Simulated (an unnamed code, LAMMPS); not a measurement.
# Molecular dynamics of glassy 48SiO2-28B2O3-12MgO-12K2O (mol %) (172 atoms)

How do the atoms of glassy 48SiO2-28B2O3-12MgO-12K2O (mol %) (172 atoms) move, and what local order do they keep?

Method: Kohn-Sham DFT, LDA, PAW (set soft_2), plane waves, in the unnamed code.

### Step 1. Starting point

The cell holds 172 atoms: 24 Si, 28 B, 6 Mg, 12 K and 102 O. Its edges and angles: a = 13.170 Å, b = 13.170 Å, c = 13.170 Å, α = 90.0°, β = 90.0°, γ = 90.0°. 172 atoms (24 Si, 28 B, 6 Mg, 12 K, 102 O) placed at random at 2.25 g/cm³, melted at 3000 K for 20 ps at fixed volume with the Buckingham and Coulomb pair potential of Guillot and Sator (Geochim. Cosmochim. Acta 71, 1249 (2007)) with the boron terms of Wang et al. (J. Non-Cryst. Solids 498, 294 (2018)). Quenched from 3000 K to 300 K at 20 K/ps and fixed volume, held 10 ps at zero pressure, then minimised at fixed cell.

What the set-up can't give: The quench rate of 20 K/ps is orders of magnitude faster than experiment, which tends to freeze in extra defects. The starting topology of bonds comes from the classical model, and needn't be the one that DFT or experiment would give. The Brillouin zone is sampled at Γ only, in a cell whose shortest periodic width is 13 Å.

### Step 2. How the cell was made

A classical potential makes the cell.

This step: classical MD, Buckingham and Coulomb pair potential of Guillot and Sator (Geochim. Cosmochim. Acta 71, 1249 (2007)) with the boron terms of Wang et al. (J. Non-Cryst. Solids 498, 294 (2018)) (LAMMPS 22 Jul 2025 - Update 4).

Input file in.lmp:

```
# melt-quench of Si24B28Mg6K12O102
units metal
atom_style charge
boundary p p p
region box block 0 13.3536 0 13.3536 0 13.3536
create_box 5 box
mass 1 28.0850   # Si
mass 2 10.8100   # B
mass 3 24.3050   # Mg
mass 4 39.0983   # K
mass 5 15.9990   # O
create_atoms 1 random 24 355871 NULL overlap 1.5 maxtry 2000
create_atoms 2 random 28 355878 NULL overlap 1.5 maxtry 2000
create_atoms 3 random 6 355885 NULL overlap 1.5 maxtry 2000
create_atoms 4 random 12 355892 NULL overlap 1.5 maxtry 2000
create_atoms 5 random 102 355899 NULL overlap 1.5 maxtry 2000
pair_style buck/coul/long 9.0
pair_coeff * * 0.0 1.0 0.0
pair_coeff 1 5 50306.10 0.161 46.2978   # Si-O
pair_coeff 2 5 206941.81 0.124 35.0018   # B-O
pair_coeff 3 5 32652.64 0.178 27.281   # Mg-O
pair_coeff 4 5 2284.77 0.29 0   # K-O
pair_coeff 5 5 9022.79 0.265 85.0921   # O-O
pair_coeff 2 2 484.40 0.35 0.0   # B-B
pair_coeff 1 2 337.70 0.29 0.0   # Si-B
set type 1 charge 1.89
set type 2 charge 1.4175
set type 3 charge 0.945
set type 4 charge 0.4725
set type 5 charge -0.945
kspace_style pppm 1.0e-4
neigh_modify delay 0 every 1 check yes
thermo_style custom step time temp pe press density
thermo_modify norm yes
# [... 20 lines left out ...]
thermo 3333
fix md all npt temp 300 300 0.1 iso 0 0 1
run 10000 post no
unfix md
thermo 100
min_style cg
minimize 0 1e-3 2000 20000
write_dump all custom glass.dump id type xs ys zs modify sort id
```

Launch:

```bash
lmp -in in.lmp -log none -nocite
```

Output:

```text
LAMMPS (22 Jul 2025 - Update 4)
Created orthogonal box = (0 0 0) to (13.3536 13.3536 13.3536)
Created 24 atoms
Created 28 atoms
Created 6 atoms
Created 12 atoms
Created 102 atoms
PPPM initialization ...
  G vector (1/distance) = 0.33289887
  grid = 12 12 12
  estimated relative force accuracy = 4.485551e-05
   Step          Time           Temp          PotEng         Press         Density
         0   0              0              3.6164803      1157732.6      2.2480131
       100   0.1            0             -10.254925     -1512.5128      2.2480131
       125   0.125          0             -10.306457      3361.335       2.2480131
Minimization stats:
  Stopping criterion = energy tolerance
  Energy initial, next-to-last, final =
      3.61648031642784  -10.3055946735383  -10.3064565163317
  Force two-norm initial, final = 524.67412 4.0546151
  Iterations, force evaluations = 125 190
   Step          Time           Temp          PotEng         Press         Density
         0   0              3000          -10.306457      33105.79       2.2480131
       500   0.5            2653.6991     -10.011646      5547.4636      2.2480131
      1000   1              2848.5659     -10.086985      19928.351      2.2480131
[... 3 lines left out ...]
      3333   3.333          2871.2455     -10.031073      20608.526      2.2480131
      6666   6.666          3040.3272     -9.9691304      24333.706      2.2480131
      9999   9.999          2891.4219     -10.036719      27616.161      2.2480131
     13332   13.332         2991.8266     -10.010971      15240.196      2.2480131
     16665   16.665         3276.0027     -10.019417      9214.433       2.2480131
[... 2 lines left out ...]
   Step          Time           Temp          PotEng         Press         Density
[... 12 lines left out ...]
   Step          Time           Temp          PotEng         Press         Density
[... 4 lines left out ...]
    166000   166            306.89092     -10.503617     -3742.2871      2.3435313
   Step          Time           Temp          PotEng         Press         Density
    166000   166            306.89092     -10.503615     -3740.9459      2.3435313
    166100   166.1          306.89092     -10.546237     -4152.9858      2.3435313
    166122   166.122        306.89092     -10.5463       -4239.2931      2.3435313
Minimization stats:
  Stopping criterion = linesearch alpha is zero
  Energy initial, next-to-last, final =
     -10.5036146973201  -10.5462997955555  -10.5462997955555
  Force two-norm initial, final = 24.32714 0.20738788
  Iterations, force evaluations = 122 267
```

### Step 3. Single point at the start

A single point comes first, to see the forces before anything moves.

Input file input.yaml:

```yaml
crystal:
  lattice:
    - [13.16965, 0.0, 0.0]
    - [0.0, 13.16965, 0.0]
    - [0.0, 0.0, 13.16965]
  atoms:
    - { symbol: Si, position: [0.69093, 0.21618, 0.14898] }
    - { symbol: Si, position: [0.15752, 0.19889, 0.97083] }
    - { symbol: Si, position: [0.76274, 0.81361, 0.81716] }
    - { symbol: Si, position: [0.66291, 0.94078, 0.39783] }
    - { symbol: Si, position: [0.5151, 0.23424, 0.49393] }
    - { symbol: Si, position: [0.91401, 0.70995, 0.95812] }
    - { symbol: Si, position: [0.91016, 0.18031, 0.21161] }
    - { symbol: Si, position: [0.83852, 0.75109, 0.59713] }
    - { symbol: Si, position: [0.05856, 0.04083, 0.70022] }
    - { symbol: Si, position: [0.22057, 0.78242, 0.87678] }
    - { symbol: Si, position: [0.4568, 0.96219, 0.87803] }
    - { symbol: Si, position: [0.0781, 0.58832, 0.82998] }
    - { symbol: Si, position: [0.20535, 0.26913, 0.34669] }
    - { symbol: Si, position: [0.63856, 0.71304, 0.45887] }
    - { symbol: Si, position: [0.51325, 0.77157, 0.18497] }
    - { symbol: Si, position: [0.22188, 0.40044, 0.70331] }
    - { symbol: Si, position: [0.60813, 0.05268, 0.58965] }
    - { symbol: Si, position: [0.383, 0.37272, 0.21115] }
    - { symbol: Si, position: [0.98972, 0.0455, 0.9298] }
    - { symbol: Si, position: [0.67997, 0.87329, 0.05845] }
    - { symbol: Si, position: [0.51715, 0.29778, 0.85197] }
    - { symbol: Si, position: [0.27315, 0.99318, 0.24209] }
    - { symbol: Si, position: [0.3699, 0.83127, 0.37428] }
    - { symbol: Si, position: [0.8333, 0.72775, 0.15972] }
    - { symbol: B, position: [0.97243, 0.82551, 0.29868] }
    - { symbol: B, position: [0.51008, 0.42067, 0.38413] }
    - { symbol: B, position: [0.77004, 0.01622, 0.93133] }
    - { symbol: B, position: [0.64396, 0.42746, 0.17466] }
    - { symbol: B, position: [0.06063, 0.86219, 0.01662] }
    - { symbol: B, position: [0.87182, 0.99816, 0.34335] }
    - { symbol: B, position: [0.3146, 0.11936, 0.82239] }
    - { symbol: B, position: [0.12376, 0.13339, 0.1805] }
    [... 134 atom lines left out ...]
    - { symbol: O, position: [0.53391, 0.68034, 0.88811] }
    - { symbol: O, position: [0.17894, 0.00651, 0.6921] }
    - { symbol: O, position: [0.4875, 0.51457, 0.42824] }
    - { symbol: O, position: [0.26778, 0.46019, 0.98509] }
    - { symbol: O, position: [0.3214, 0.08161, 0.31592] }
    - { symbol: O, position: [0.11677, 0.48498, 0.88443] }
kpoints:
  mp_grid: { grid: [1, 1, 1] }
hamiltonian:
  xc: lda
scf:
  occupations: { method: gaussian, width: 0.025 }
output:
  forces: true
```

Launch:

```bash
dft run input.yaml --threads 4 --pin off --max-ram 8192MiB --backend cpu --events-out ev --progress --plain --runs-dir out
```

Output:

```text
Engine: dft, aarch64-unknown-linux-gnu
Pseudopotentials: kind: paw
Pseudopotential: Si, paw, valence charge 4, recommended cutoff 420 eV (normal), Si.paw
Pseudopotential: B, paw, valence charge 3, recommended cutoff 420 eV (normal), B.paw
Pseudopotential: Mg, paw, valence charge 10, recommended cutoff 420 eV (normal), Mg.paw
Pseudopotential: K, paw, valence charge 9, recommended cutoff 420 eV (normal), K.paw
Pseudopotential: O, paw, valence charge 6, recommended cutoff 420 eV (normal), O.paw
[... 3 lines on functional and potentials left out ...]
Crystal: 172 atoms, lattice volume = 2284.140 Å³
Basis set: ecut = 420 eV, 44473 PW (Γ)
Bands: 652, of which v1, the nominal top of the filled ones, is band 480 counted from 1 (479 counted from 0)
Symmetry: 1 space group operations
Space group: P1 (ITA 1), of the structure as read, at distance tolerance 1.3e-4 Å
k-points: 1
[... 16 lines on functional and potentials left out ...]
Initial density: superposition of atomic densities (neutral atoms: chi_scale 0, normalization atom), corrected by the library's trained network
Initial wavefunctions: pseudopotential atomic-orbital guess
Functional: x = slater, c = lda
SCF iter   1: F=—  HF=-104967.205258 eV  |F-HF|=—  |Δ(HF+E_count)|=         —  Δρ=1.26e-2  dr2=3.56e0  ethr=1.77e-3  ⟨swp⟩=7.0  Hψ=3125  notcnv=0  defer=129
preconditioner: auto → Resta (q_TF=auto, 2.361 Å⁻¹)  ε∞=3.3  [insulator: Δε(μ)=1.125 eV  Ē_g=15.229 eV  σ=0.025 eV  W_gap=1.00  n_scr=484 (ndim 8)  ℏωp=23.2 eV  f_vac=0.168  D(μ)=0.00/eV (n_scr^D=0)  ε∞_Penn≈3.3]
SCF iter   2: F=—  HF=-104966.208556 eV  |F-HF|=—  |Δ(HF+E_count)|=   9.97e-1  Δρ=4.01e-3  dr2=2.81e-1  ethr=3.70e-4  ⟨swp⟩=2.0  Hψ=1111  notcnv=0  defer=166
SCF iter   3: F=—  HF=-104966.136554 eV  |F-HF|=—  |Δ(HF+E_count)|=   7.20e-2  Δρ=1.85e-3  dr2=1.01e-1  ethr=2.93e-5  ⟨swp⟩=3.0  Hψ=951  notcnv=0  defer=70
automatic band count: iteration 3 solves 556 bands in place of 652: the levels show a gap, and the empty bands left out lie too high to hold charge; the band table lists the bands solved (type scf.n_extra_bands for more)
SCF iter   4: F=—  HF=-104966.110759 eV  |F-HF|=—  |Δ(HF+E_count)|=   2.58e-2  Δρ=1.18e-3  dr2=3.24e-2  ethr=1.05e-5  ⟨swp⟩=2.0  Hψ=849  notcnv=0  defer=70
SCF iter   5: F=—  HF=-104966.103551 eV  |F-HF|=—  |Δ(HF+E_count)|=   7.21e-3  Δρ=2.78e-4  dr2=2.70e-3  ethr=3.37e-6  ⟨swp⟩=2.0  Hψ=1000  notcnv=0  defer=70
SCF iter   6: F=—  HF=-104966.103400 eV  |F-HF|=—  |Δ(HF+E_count)|=   1.51e-4  Δρ=1.77e-4  dr2=6.68e-4  ethr=2.81e-7  ⟨swp⟩=2.0  Hψ=843  notcnv=0  defer=70
SCF iter   7: F=—  HF=-104966.103329 eV  |F-HF|=—  |Δ(HF+E_count)|=   7.16e-5  Δρ=5.39e-5  dr2=8.05e-5  ethr=6.96e-8  ⟨swp⟩=2.0  Hψ=863  notcnv=0  defer=70
SCF iter   8: F=—  HF=-104966.104065 eV  |F-HF|=—  |Δ(HF+E_count)|=   7.36e-4  Δρ=2.47e-5  dr2=1.62e-5  ethr=8.38e-9  ⟨swp⟩=2.0  Hψ=844  notcnv=0  defer=70
SCF iter   9: F=—  HF=-104966.104066 eV  |F-HF|=—  |Δ(HF+E_count)|=   1.57e-6  Δρ=1.23e-5  dr2=3.80e-6  ethr=1.69e-9  ⟨swp⟩=3.0  Hψ=944  notcnv=0  defer=70
SCF iter  10: F=—  HF=-104966.104067 eV  |F-HF|=—  |Δ(HF+E_count)|=   4.76e-7  Δρ=3.44e-6  dr2=4.15e-7  ethr=3.95e-10  ⟨swp⟩=2.0  Hψ=841  notcnv=0  defer=70
SCF iter  11: F=—  HF=-104966.104067 eV  |F-HF|=—  |Δ(HF+E_count)|=   2.10e-7  Δρ=3.07e-6  dr2=1.96e-7  ethr=1.04e-11  ⟨swp⟩=5.0  Hψ=2043  notcnv=0
SCF iter  12: F=-104966.104067 eV  HF=-104966.104067 eV  |F-HF|=5.25e-9  |Δ(HF+E_count)|=   7.80e-9  Δρ=6.43e-7  dr2=1.35e-8  ethr=1.04e-11  ⟨swp⟩=4.0  Hψ=1840  notcnv=0
SCF 1 converged in 12 iterations: F = -104966.104067 eV  dr2 = 1.35e-8
  greatest PAW one-centre occupation: 1.000 electrons in one spin orbital (limit 2), on the Mg atom at site 54 (counted from 0), in its partial waves of l = 1
SCF converged after 12 iterations
Free energy (F): -104966.104067 eV
Harris-Foulkes:  -104966.104067 eV  (|F-HF|=5.25e-9)
Internal energy: -104966.104067 eV  (E = F + TS)
E sigma→0 (E₀):  -104966.104067 eV
Fermi energy:    4.888648 eV
--- Per-component energies (eV) ---
  E_band       = -7093.373375
  E_kinetic    = 23883.944363
  E_local      = -82783.370419  (includes V_loc(G=0)·N_el)
  E_nonlocal   = 6787.334649
  E_hartree    = 31717.768672
  E_xc         = -11349.077085
  E_vxc        = -13865.783525  (∫ρ·V_xc dr)
  E_paw        = -39337.525055  (= ΣΔE_a)
  E_vpaw       = -4551.295198  (= ΣTr[D̂ρ^β])
  E_aug_tail   = 0.266118  (compensation charges beyond the density's cutoff)
  E_ewald      = -33902.631475
  E_core_change = 17.186164  (= ΣΔE_core)
  E_smearing   = -0.000000  (= −TS)
  E_closure    = -0.000000  (closes the sum)
  Σ components = -104966.104067   (vs F -104966.104067, Δ=0.00e0)
--- Forces (eV/Å), atoms counted from 1 ---
  atom   1  Si    -1.99572004    -0.72080675    -1.53150325
  atom   2  Si     0.51954434    -0.40139272     0.64246434
  atom   3  Si    -0.84484153     1.49435101     0.95553164
  atom   4  Si     1.24853963     0.90313129    -0.63843930
  atom   5  Si    -2.38531418    -1.30827841    -0.24080296
  atom   6  Si     1.45486708     2.91029717    -0.62030333
  atom   7  Si     0.10412597     1.03901439     1.86644228
  atom   8  Si    -0.12789285     0.76842456     1.84689334
  atom   9  Si    -0.33694115    -0.59035204     0.88864459
  atom  10  Si    -2.88501939     0.83328064     2.00528436
  atom  11  Si     1.30762584     1.01711511     0.20314759
  atom  12  Si    -0.11618475     0.25161523     0.93352105
  atom  13  Si    -0.17911552    -1.53176615    -1.33943857
  atom  14  Si     1.27413011     0.76695716    -2.18411182
[...]
atom 171  O     -0.28299192    -0.00877558     0.00398005
  atom 172  O     -0.97776069     0.25086426     0.00257012
  max |Σ_I F_I| component: 1.27e-4 eV/Å
```

Elapsed: 42 s, on 4 threads of Arm Neoverse V2, shared host; peak memory 3.5 GiB.

Reading the cycles: dr2 is the Hartree energy of the density residual (eV), the measure of convergence; HF is the Harris–Foulkes estimate of the energy, which meets the free energy F at convergence.

Read from the output:

* free energy: -104966.1041 eV
* free energy per atom: -610.2680 eV/atom
* SCF cycles: 12
* r.m.s. force component: 0.8727 eV/Å
* longest force: 3.612 eV/Å
* Fermi energy: 4.889 eV

The r.m.s. force component of 0.87 eV/Å sets the starting point.

Length of the force by element:

```
element  coordination  atoms  mean length of the force (eV/Å)  spread  least  most
      B           all     28                             1.98   0.744  0.369  3.61
      K           all     12                             1.01   0.355  0.372  1.60
     Mg           all      6                            0.940   0.220  0.648  1.17
      O           all    102                             1.04   0.548  0.158  3.14
     Si           all     24                             1.96   0.792  0.696  3.61
```

(Part 1 of 3 ends here.)

[Logs are printed without paths, hosts, clocks, repeated set-up lines and the standing remarks that a program may print on its own settings, such as how far it seeks lower states.]

[Hosts, paths, dates, database ids (printed as entryN), source tags and the programs' standing remarks are cut or masked in the printed files.]
